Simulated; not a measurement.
# ZrO2 (Pca2_1): N_O, q = −1, part 2 of 2

Wanted: the geometry of N_O at charge −1 in ZrO2 (Pca2_1), and the states that it brings. We take a cell of 96 host atoms with 1 O taken out and 1 N put in.

Plane-wave PAW DFT, PBEsol; relaxation and single points of a defect supercell at fixed charge in a uniform background.

So far: The structure; Relaxation, PBEsol.

### 3. Single point

Level of this step: plane-wave PAW DFT, PBEsol; single point of a charged defect supercell on the structure relaxed with PBEsol; PAW set soft_1.

Defect states can disperse in a cell of this size, so the energy is taken again at a 2×2×2 shifted mesh, on the relaxed structure. This run also reports how far each state near the gap is spread.

The sampling is now a 2×2×2 shifted mesh.

File qm1.point/input.yaml:

```yaml
crystal:
  checkpoint: "../qm1.relax.run"
  host: checkpoint
total_charge: -1
basis:
  ecutwfc: 420
  xc_grid: 2
hamiltonian:
  xc: pbesol
  pseudopotentials: { kind: paw, paw: { folder: soft_1 }, xc_functional: pbe }
kpoints:
  mp_grid: { grid: [2, 2, 2], shift: [0.5, 0.5, 0.5] }
scf:
  occupations: { method: fermi_dirac, width: 0.01 }
  max_iter: 100
output:
  forces: true
  eigenvalues: true
  charged_corrections:
    epsilon: [5.41, 5.73, 5.43]
    static_epsilon: [22.67, 29.02, 27.41]
    defect_position: [0.548941, 0.534978, 0.554299]
  eigenstates: { localisation: true }
  populations: true
  band_densities: [{ bands: [v1, v1] }, { bands: [c1, c1] }]
  write_density: true
  write_potential: true
  volumetric_format: npy
  elf: true
checkpoint:
  read: "../qm1.relax.run"
  write: "../qm1.point.run"
  compress: false
  write_wavefunctions: false
  write_every: 100000
```

Started as:

```
$ dft run input.yaml --threads 8 --pin off --max-ram 22609MiB --backend cpu --events-out ev --progress --plain --runs-dir out
```

Numbers of over 12 decimals in the logs are rounded to 6 here.

What it wrote:

```text
[...]
crystal.checkpoint: the structure is that of <dir>, a `relax` run, at its step 6: its result, under pbesol at a charge of -1 e; 96 atoms read, 0 with a starting moment; crystal.structure_sha256 for this input is
[...]
Crystal: 96 atoms, lattice volume = 1076.888 Å³
Basis set: ecut = 420 eV, 21045 PW (Γ), exchange–correlation on 144×160×144 points (8 copies of the dense FFT grid, shifted against one another)
Bands: 480, of which v1, the nominal top of the filled ones, is band 384 counted from 1 (383 counted from 0)
Symmetry: 1 space group operations
[...]
k-points: 4 of 8 (time reversal used)
[...]
Stability of the state it starts from, as read at its close in the unpolarized treatment: not read negative (Ritz values of 1 − χ₀K, real part plus size of imaginary part, from 1.1 to 2.0, by its mixing steps under no symmetry)
[...]
iter 1 solved again at ethr=4.51e-8 eV; its pass at ethr=3.10e-3 eV (dr2=3.47e-4 eV) is discarded
[...]
SCF iter   5: F=-167986.832326 eV  HF=-167986.832326 eV  |F-HF|=2.64e-8  |Δ(HF+E_count)|=   7.24e-8  Δρ=2.17e-6  dr2=4.23e-8  ethr=1.30e-11  ⟨swp⟩=7.8  Hψ=10581  notcnv=0
SCF 1 converged in 5 iterations: F = -167986.832326 eV  dr2 = 4.23e-8
[...]
SCF converged after 5 iterations
Free energy (F): -167986.832326 eV
[...]
Internal energy: -167986.832326 eV  (E = F + TS)
E sigma→0 (E₀):  -167986.832326 eV
Fermi energy:    13.440695 eV
[...]
--- Forces (eV/Å), atoms counted from 1 ---
  atom   1  Zr     0.00175196     0.00675921    -0.00660939
  atom   2  Zr     0.00774864     0.00187655    -0.00382403
  [... 1 atom left out ...]
  atom   4  Zr    -0.00780457    -0.00575189    -0.00588931
  [... 37 atoms left out ...]
  atom  42  O      0.00621810     0.00875088     0.01051199
  [... 5 atoms left out ...]
  atom  48  O     -0.00232048     0.00138599    -0.00090467
  [... 12 atoms left out ...]
  atom  61  O      0.00080927    -0.00046352     0.00505342
  [... 15 atoms left out ...]
  atom  77  Zr    -0.01697230    -0.01129090    -0.00627367
  [... 1 atom left out ...]
  atom  79  Zr     0.00016965    -0.00412247    -0.00328520
  [... 5 atoms left out ...]
  atom  85  O      0.00109848    -0.00353857     0.00505248
  [... 4 atoms left out ...]
  atom  90  O      0.00467825     0.00682800     0.01187887
  atom  91  O     -0.00086085    -0.00139630     0.00415747
  [... 1 atom left out ...]
  atom  93  N      0.01213100     0.00578512     0.00343549
  [... 3 atoms left out ...]
  max |Σ_I F_I| component: 7.43e-5 eV/Å
[...]
F Makov-Payne    = n/a  (the rows are of the electrons' constant alone; dft place-levels tells what screens the charge)
[...]
--- Band table (eV) ---
[...]
[... further k-points left out ...]
--- Löwdin populations: 96 sites ---
  site symbol       q [e]
     0     Zr     10.5883
     1     Zr     10.5871
  [... 1 atom left out ...]
     3     Zr     10.6546
  [... 37 atoms left out ...]
    41      O      6.6621
  [... 5 atoms left out ...]
    47      O      6.6665
  [... 12 atoms left out ...]
    60      O      6.6589
  [... 15 atoms left out ...]
    76     Zr     10.6611
  [... 1 atom left out ...]
    78     Zr     10.6823
  [... 5 atoms left out ...]
    84      O      6.6605
  [... 4 atoms left out ...]
    89      O      6.6631
    90      O      6.6585
  [... 1 atom left out ...]
    92      N      5.7227
  [... 3 atoms left out ...]
  spilling = 0.004191 (of n_electrons = 768.000000)
--- Band densities, each state counted as filled ---
  window                                       electrons  max residual (eV)  cut levels
  bands: [v1, v1]                               2.000000             3.3e-9           0
  bands: [c1, c1]                               2.000000             1.0e-4           0
```

Run time: 1.8 min. Hardware: 8 threads of Arm Neoverse V2, shared host; peak memory 8.5 GiB; 14 min of CPU time.

Reading the cycles: dr2 is the Hartree energy of the density residual (eV), the measure of convergence; HF is the Harris–Foulkes estimate of the energy, which meets the free energy F at convergence.

Under PBEsol at a 2×2×2 shifted mesh the largest force component on this structure is 0.02 eV/Å.

From eigenstates.tsv, first k-point; energies on the run's zero. The participation number counts the atoms that a state is spread over, of 96; bands count from 0.

```csv
spin,band,energy (eV),occupation,participation,largest share on,share
both,378,10.880,2.00,32.9,O69,0.09
both,379,10.936,2.00,33.8,O18,0.07
both,380,10.993,2.00,26.6,O22,0.07
both,381,11.233,2.00,5.5,N93,0.40
both,382,11.338,2.00,5.1,N93,0.42
both,383,11.859,2.00,3.4,N93,0.53
both,384,15.038,0.00,54.8,Zr6,0.05
both,385,15.068,0.00,54.6,Zr54,0.04
both,386,15.124,0.00,54.1,Zr80,0.04
both,387,15.149,0.00,55.0,Zr31,0.05
both,388,15.212,0.00,60.6,Zr27,0.03
```

Under PBEsol at the first k-point of a 2×2×2 shifted mesh, the highest filled state is spread over 3 of 96 atoms, and the lowest empty one, 3.18 eV above it, is spread over 55 of 96 atoms.

Valence electrons by atom (Löwdin), nearest atoms first, with the excess over far atoms of the same element, which can also hold differences between inequivalent host sites (the log counts sites from 0):

```csv
atom,distance from the centre (Å),electrons,excess
N93,0.03,5.723,-
Zr79,1.99,10.682,0.095
Zr4,2.08,10.655,0.067
Zr77,2.09,10.661,0.073
O91,2.59,6.658,-0.009
O42,2.76,6.662,-0.005
O90,2.77,6.663,-0.004
O48,2.83,6.666,-0.001
```

Smooth density of the highest filled band in the bc plane at fractional x = 0.549, through the centre, with atoms of Zr and O and N within 0.45 Å of it.

Ten steps, logarithmic in the rise over the least value, from '0' (0.00 Å⁻³) to '9' (0.30 Å⁻³), each cell a mean:
```
00000000000000000000000000000000
00000000000000000000000000000000
00000000000000000000000000000000
00000000000000000000000000000000
00000110000000000000000001100000
00000000000000000000000001100000
00000001000100000111100100000000
00000000001211112233320000000000
00000000001233223555431000000000
00000000001222125886431000000000
00000001000012357985310210000000
00000012100012357642001211100000
00000000000001245421001112210000
00000000000000123332100011100000
00000000000000001232100000000000
00000000000000000000000000000000
00000000000000000011000000000000
00000000000000000000000000000000
00000000000000000000000000000000
00000000000000000000000000000000
00000000000000000000000000000000
00000000000000000000000000000000
00000000000000000100000000000000
00000000000000000100000000000000
```
Columns run along b (11.4 Å), rows up along c (10.1 Å). Atoms in or near the plane, at fractional coordinates: Zr at (0.87, 0.37), Zr at (0.37, 0.12), O at (0.96, 0.06), O at (0.53, 0.05), O at (0.23, 0.00), Zr at (0.87, 0.87), Zr at (0.37, 0.62), O at (0.97, 0.55), N at (0.53, 0.55), O at (0.23, 0.50).

Smooth density of the lowest empty band in the bc plane at fractional x = 0.549, through the centre, with atoms of Zr and O and N within 0.45 Å of it.

Values in units of 1e-2 Å⁻³, 13 rows by 16 columns, each cell a mean:
```
0.1 0.1 0.0 0.2 0.1 0.2 0.3 0.1 0.2 0.2 0.2 0.1 0.2 0.5 0.6 0.3
0.2 0.1 0.1 0.0 0.1 0.1 0.0 0.1 0.4 0.6 0.3 0.1 0.2 0.7 0.9 1.3
0.0 0.0 0.1 0.1 0.1 0.1 0.0 0.0 0.1 0.2 0.1 0.0 0.1 0.3 0.9 0.3
0.0 0.0 0.0 0.1 0.1 0.4 0.4 0.0 0.1 0.3 0.2 0.1 0.0 0.1 0.4 0.2
0.1 0.3 0.2 0.0 0.1 0.5 0.7 0.4 0.1 0.2 0.4 0.1 0.0 0.0 0.1 0.1
0.1 0.2 0.2 0.1 0.1 0.5 0.7 0.2 0.3 0.0 0.1 0.1 0.0 0.0 0.0 0.2
0.1 0.1 0.1 0.2 0.1 0.3 0.4 0.1 0.1 0.1 0.2 0.1 0.1 0.3 0.3 0.1
0.2 0.1 0.0 0.1 0.1 0.1 0.1 0.2 0.5 0.8 0.8 0.1 0.2 0.5 0.8 0.9
0.1 0.0 0.1 0.0 0.1 0.0 0.0 0.1 0.2 0.3 0.3 0.1 0.2 0.5 0.9 0.7
0.0 0.0 0.1 0.1 0.1 0.3 0.2 0.0 0.1 0.3 0.1 0.1 0.0 0.2 0.7 0.2
0.1 0.2 0.1 0.0 0.1 1.0 0.7 0.1 0.0 0.2 0.2 0.1 0.0 0.1 0.2 0.1
0.1 0.4 0.3 0.0 0.2 0.6 0.8 0.3 0.1 0.1 0.2 0.1 0.0 0.0 0.0 0.1
0.1 0.1 0.2 0.3 0.1 0.5 0.9 0.1 0.1 0.1 0.1 0.1 0.0 0.1 0.2 0.2
```
Columns run along b (11.4 Å), rows up along c (10.1 Å). Atoms in or near the plane, at fractional coordinates: Zr at (0.87, 0.37), Zr at (0.37, 0.12), O at (0.96, 0.06), O at (0.53, 0.05), O at (0.23, 0.00), Zr at (0.87, 0.87), Zr at (0.37, 0.62), O at (0.97, 0.55), N at (0.53, 0.55), O at (0.23, 0.50).

Electrostatic potential energy in the bc plane at fractional x = 0.549, through the centre, with atoms of Zr and O and N within 0.45 Å of it. With pseudopotentials it is smooth inside the atoms' cores, unlike the true potential.

Ten even steps from '_' (-41 eV) to '@' (17 eV), each cell a mean:
```
@@@@@@@@@@%%==--++@@@@@@@@@@@@@@@@%%%%%%@@@@%%++==##%%##**##%%@@
@@@@@@@@@@@@%%%%@@@@@@@@@@@@@@@@@@%%####%%%%@@@@%%%%++::..::++%%
@@@@@@@@@@@@@@@@@@@@@@@@@@@@@@@@%%##**++##%%@@@@@@##--______--##
@@@@@@@@@@@@@@@@@@@@@@@@@@@@@@@@@@%%****##%%@@@@@@##--______==%%
@@@@@@@@@@%%####@@@@@@@@@@@@@@@@@@%%%%%%%%@@@@@@%%%%**==--==##%%
@@@@@@@@@@##--==##@@@@@@@@@@@@@@@@@@@@@@@@@@@@****%%%%%%##%%%%@@
@@@@@@@@@@%%++++%%%%##****##%%@@@@@@@@@@@@@@%%####@@@@@@@@@@@@@@
@@@@%%%%@@@@@@@@@@##--..__::**%%@@@@@@@@%%%%%%%%@@@@@@@@@@@@@@@@
@@%%%%%%%%@@@@@@%%++..______==%%@@%%@@@@%%####%%@@@@@@@@@@@@@@@@
++%%%%%%@@@@@@@@%%**..______++##==::++%%%%####%%@@@@@@@@@@@@##==
--##@@@@@@@@**++##%%++::::==##**..__::##@@%%%%%%##%%@@@@@@@@==::
**@@@@@@@@##--::==%%%%####%%@@%%==--++%%@@@@%%++==**@@@@@@@@##==
@@@@@@@@@@%%==--++@@@@@@@@@@@@@@@@%%%%%%%%@@@@**++##%%##**##%%%%
@@@@@@@@@@@@%%%%%%@@@@@@@@@@@@@@@@%%##**##%%@@@@%%%%++::..::++%%
@@@@@@@@@@@@@@@@@@@@@@@@@@@@@@@@%%##++++**%%@@@@@@##--______--##
@@@@@@@@@@@@@@@@@@@@@@@@@@@@@@@@@@##****##%%@@@@@@##--______==%%
@@@@@@@@@@@@####@@@@@@@@@@@@@@@@@@%%%%%%%%@@@@@@%%%%**==--==##%%
@@@@@@@@@@##====##@@@@@@@@@@@@@@@@@@@@@@@@@@@@****%%%%%%##%%%%@@
@@@@@@@@@@%%++++%%%%##**++##%%@@@@@@@@@@@@@@%%####@@@@@@@@@@@@@@
@@@@%%%%@@@@@@@@%%**--____::**%%@@@@@@@@%%%%%%%%@@@@@@@@@@@@@@@@
@@%%%%%%@@@@@@@@%%++________==%%%%%%@@@@%%####%%@@@@@@@@@@@@@@@@
++%%%%%%@@@@@@@@%%++..______++##==--++%%%%%%##%%@@@@@@@@@@@@**==
--##@@@@@@@@**++####++::::==##**::__--##@@%%%%####%%@@@@@@%%==::
**@@@@@@@@##--::==%%%%####%%@@%%==--++%%@@@@%%==--**@@@@@@@@**==
```
Columns run along b (11.4 Å; values clipped at the 3rd and 97th percentile), rows up along c (10.1 Å). Atoms in or near the plane, at fractional coordinates: Zr at (0.87, 0.37), Zr at (0.37, 0.12), O at (0.96, 0.06), O at (0.53, 0.05), O at (0.23, 0.00), Zr at (0.87, 0.87), Zr at (0.37, 0.62), O at (0.97, 0.55), N at (0.53, 0.55), O at (0.23, 0.50).

### 4. A variation

The first relaxation is repeated from another random start, with a change in its input.

File qm1.try0/input.yaml:

```yaml
crystal:
  lattice:
    - [5.25687232, 0.0, 0.0]
    - [5.25687232, 10.1001496, 0.0]
    - [0.0, 0.0, 5.07055471]
  atoms:
    - { symbol: Zr, position: [0.16486166, 0.86641349, 0.74732522] }
    - { symbol: Zr, position: [0.66486166, 0.36641349, 0.74732522] }
    - { symbol: Zr, position: [0.39768863, 0.13358651, 0.74732522] }
    - { symbol: Zr, position: [0.89768863, 0.63358651, 0.74732522] }
    - { symbol: Zr, position: [0.33513834, 0.63358651, 0.24732522] }
    - { symbol: Zr, position: [0.83513834, 0.13358651, 0.24732522] }
    - { symbol: Zr, position: [0.10231137, 0.36641349, 0.24732522] }
    - { symbol: Zr, position: [0.60231137, 0.86641349, 0.24732522] }
    - { symbol: O, position: [0.500915, 0.73094175, 0.50007719] }
    - { symbol: O, position: [1.000915, 0.23094175, 0.50007719] }
    - { symbol: O, position: [0.40211746, 0.96502243, 0.60859858] }
    - { symbol: O, position: [0.90211746, 0.46502243, 0.60859858] }
    - { symbol: O, position: [0.33216231, 0.53497757, 0.60859858] }
    - { symbol: O, position: [0.83216231, 0.03497757, 0.60859858] }
    - { symbol: O, position: [0.4627985, 0.26905825, 0.50007719] }
    - { symbol: O, position: [0.9627985, 0.76905825, 0.50007719] }
    - { symbol: O, position: [0.16783769, 0.96502243, 0.10859858] }
    - { symbol: O, position: [0.66783769, 0.46502243, 0.10859858] }
    - { symbol: O, position: [-0.000915, 0.76905825, 7.719e-05] }
    - { symbol: O, position: [0.499085, 0.26905825, 7.719e-05] }
    - { symbol: O, position: [0.09788254, 0.53497757, 0.10859858] }
    - { symbol: O, position: [0.59788254, 0.03497757, 0.10859858] }
    - { symbol: O, position: [0.0372015, 0.23094175, 7.719e-05] }
    - { symbol: O, position: [0.5372015, 0.73094175, 7.719e-05] }
  supercell: [2, 1, 2]
  defects: [{ substitution: { at: 92, symbol: "N" } }]
total_charge: -1
basis:
  ecutwfc: 420
  xc_grid: 2
hamiltonian:
  xc: pbesol
  pseudopotentials: { kind: paw, paw: { folder: soft_1 }, xc_functional: pbe }
kpoints:
  mp_grid: { grid: [1, 1, 1], shift: [0.25, 0.25, 0.25] }
scf:
  occupations: { method: fixed }
  max_iter: 100
output:
  forces: true
  charged_corrections:
    epsilon: [5.41, 5.73, 5.43]
    static_epsilon: [22.67, 29.02, 27.41]
    defect_position: [0.548941, 0.534978, 0.554299]
relax:
  f_tol: 0.02
  max_steps: 40
  random_displacement: { amplitude: 0.15, seed: 265 }
```

What it wrote:

```text
[...]
Crystal: 96 atoms, lattice volume = 1076.888 Å³
Basis set: ecut = 420 eV, 21045 PW (Γ), exchange–correlation on 144×160×144 points (8 copies of the dense FFT grid, shifted against one another)
Bands: 480, of which v1, the nominal top of the filled ones, is band 384 counted from 1 (383 counted from 0)
Symmetry: 1 space group operations
k-points: 1
[...]
SCF iter   1: F=—  HF=-167978.320142 eV  |F-HF|=—  |Δ(HF+E_count)|=         —  Δρ=6.09e-2  dr2=4.55e1  ethr=3.10e-3  ⟨swp⟩=4.0  Hψ=1478  notcnv=0  defer=94
[...]
SCF iter  10: F=-167970.786747 eV  HF=-167970.786746 eV  |F-HF|=5.86e-7  |Δ(HF+E_count)|=   2.36e-7  Δρ=1.05e-5  dr2=1.02e-6  ethr=1.30e-9  ⟨swp⟩=4.0  Hψ=1447  notcnv=0
SCF 1 converged in 10 iterations: F = -167970.786747 eV  dr2 = 1.02e-6
[...]
relax step   1: F+E_penalty+E_count = -167970.78674685 eV  Δ(F+E_penalty+E_count) = +0.000e0 eV  max|allowed force component| = 6.000e0 eV/Å  Δτ_max = 0.0000 Å  (10 SCF iters, dr2 threshold 1.00e-5 eV, accepted)
[...]
relax step   2: F+E_penalty+E_count = -167983.63580404 eV  Δ(F+E_penalty+E_count) = -1.285e1 eV  max|allowed force component| = 1.707e0 eV/Å  Δτ_max = 0.1948 Å  (7 SCF iters, dr2 threshold 1.00e-4 eV, accepted)
[...]
relax step   5: F+E_penalty+E_count = -167986.81619448 eV  Δ(F+E_penalty+E_count) = -2.963e-2 eV  max|allowed force component| = 5.747e-2 eV/Å  Δτ_max = 0.0136 Å  (5 SCF iters, dr2 threshold 6.30e-6 eV, accepted)
[...]
relax step   6: F+E_penalty+E_count = -167986.81724354 eV  Δ(F+E_penalty+E_count) = -1.049e-3 eV  max|allowed force component| = 1.275e-2 eV/Å  Δτ_max = 0.0031 Å  (6 SCF iters, accepted)
NSCF: frozen V_eff on 1 k-points
[...]
SCF converged after 6 iterations
Free energy (F): -167986.817244 eV
[...]
Internal energy: -167986.817244 eV  (E = F + TS)
E sigma→0 (E₀):  -167986.817244 eV
Fermi energy:    11.854466 eV
[...]
--- Forces (eV/Å), atoms counted from 1 ---
  atom   1  Zr     0.00270508     0.00339126    -0.00014058
  atom   2  Zr    -0.00996817    -0.00529954    -0.00009937
  [... 1 atom left out ...]
  atom   4  Zr    -0.00002482     0.00964207     0.00317343
  [... 37 atoms left out ...]
  atom  42  O      0.00315570    -0.00374815    -0.00020993
  [... 5 atoms left out ...]
  atom  48  O     -0.00242359    -0.00322742    -0.00093920
  [... 12 atoms left out ...]
  atom  61  O      0.00013057    -0.00030755     0.00100452
  [... 15 atoms left out ...]
  atom  77  Zr     0.00993790     0.00981577    -0.00329011
  [... 1 atom left out ...]
  atom  79  Zr    -0.00042371    -0.00660183    -0.00124380
  [... 5 atoms left out ...]
  atom  85  O     -0.00086435     0.00194235     0.00019464
  [... 4 atoms left out ...]
  atom  90  O     -0.00600961     0.00453382     0.00167770
  atom  91  O      0.00202670    -0.00920260    -0.00047852
  [... 1 atom left out ...]
  atom  93  N      0.00262330     0.00149682    -0.00334549
  [... 3 atoms left out ...]
  max |Σ_I F_I| component: 9.88e-6 eV/Å
[...]
--- Band table (eV) ---
[...]
--- Relaxed structure (6 steps of the walk, 6 accepted, 0 SCFs on fresh bases) ---
  F+E_penalty+E_count = -167986.81724354 eV   max|allowed force component| = 1.275e-2 eV/Å
  atoms:
    - { symbol: Zr, position: [0.079791, 0.868192, 0.376292] }
    - { symbol: Zr, position: [0.330047, 0.368622, 0.376922] }
    [... 1 atom left out ...]
    - { symbol: Zr, position: [0.451113, 0.631783, 0.381557] }
    [... 37 atoms left out ...]
    - { symbol: O, position: [0.328716, 0.466492, 0.557637] }
    [... 5 atoms left out ...]
    - { symbol: O, position: [0.263668, 0.734368, 0.502035] }
    [... 12 atoms left out ...]
    - { symbol: O, position: [0.665310, 0.536004, 0.301736] }
    [... 15 atoms left out ...]
    - { symbol: Zr, position: [0.661232, 0.634281, 0.624884] }
    [... 1 atom left out ...]
    - { symbol: Zr, position: [0.549088, 0.372795, 0.626102] }
    [... 5 atoms left out ...]
    - { symbol: O, position: [0.665325, 0.539352, 0.812040] }
    [... 4 atoms left out ...]
    - { symbol: O, position: [0.836039, 0.466790, 0.557285] }
    - { symbol: O, position: [0.493179, 0.778360, 0.502395] }
    [... 1 atom left out ...]
    - { symbol: N, position: [0.549098, 0.537334, 0.556261] }
    [... 3 atoms left out ...]
```

Elapsed: 1.7 min, on 8 threads; peak memory 2.9 GiB.

The change under test: another random start. Keys that steer the run, such as step limits, occupations and the start, can differ too, as the input shows.

Relaxation path:

```csv
step,energy less that of the first step (eV),largest force component (eV/Å)
1,0.0000,6.0001
2,-12.8491,1.7072
3,-15.9485,0.4854
4,-15.9998,0.2791
5,-16.0294,0.0575
6,-16.0305,0.0127
```

The atoms that moved most (Å, from the sites as typed, ahead of the random displacement, the mean shift of all atoms taken out):

```csv
atom,dx,dy,dz,length
O91,-0.005,0.070,-0.009,0.071
Zr4,0.028,-0.042,0.047,0.069
O61,0.011,-0.014,-0.059,0.061
O85,0.028,0.020,0.046,0.057
Zr77,-0.050,-0.017,-0.021,0.056
O92,0.022,-0.046,0.002,0.051
Zr79,0.025,0.040,-0.008,0.048
O90,0.045,-0.006,-0.003,0.045
```

With the change (another random start) the relaxation ends 0.000 eV above the first, level with it.

### 5. Results

* charge: −1
* total moment: none, the run has no spin polarisation
* energy gained in the first finished relaxation of this state as set up: 1.99 eV, from the randomly displaced start
* largest displacement from the ideal sites: 0.07 Å
* neighbours of N93: Zr 2.00, Zr 2.07, Zr 2.08, O 2.59, O 2.74, O 2.78 Å
* correction by place-levels, image charge and alignment (PBEsol): 0.07 eV
* move of N93 off its site: 0.03 Å
* highest filled state at the first k-point: spread over 3 of 96 atoms
* lowest empty state at the first k-point: 3.18 eV above it, spread over 55 of 96 atoms

**Reading.** At charge −1 the cell relaxes by 1.99 eV from its start (a figure that depends in part on that start) in its first finished relaxation; after the last one (PBEsol) atoms stand up to 0.07 Å from the ideal sites; at the first k-point the highest filled state is spread over 3 of 96 atoms and the lowest empty one lies 3.18 eV above it. place-levels (PBEsol) holds charge −1 at 0 μB, and puts (0/−1) at 1.03 eV above the valence top, with a gap of 3.86 eV. The energy fell by 1.990 eV from the randomly displaced start; against the sites as typed, O91 ends farthest off, by 0.07 Å, once the mean shift is taken out. Against a neutral run at the same places, place-levels reads the difference in charge as narrow (1.57 Å where it is widest against the cell, wide from 1.62 Å); the carrier so read can be that of either run. With the change (another random start) the relaxation ends 0.000 eV above the first, level with it. What this leaves open: PBEsol makes the gap too small and tends to spread out bound carriers.

[Logs are printed without paths, hosts, clocks, repeated set-up lines and the standing remarks that a program may print on its own settings, such as how far it seeks lower states.]

[Hosts, paths, dates, database ids (printed as entryN), source tags and the programs' standing remarks are cut or masked in the printed files.]

[A defect's name tells the site on which it was built; relaxed atoms can leave that site.]

[For some hosts the program warned that the k-mesh of the response run may be too coarse for force constants and the static dielectric constant; such warnings are not shown here.]
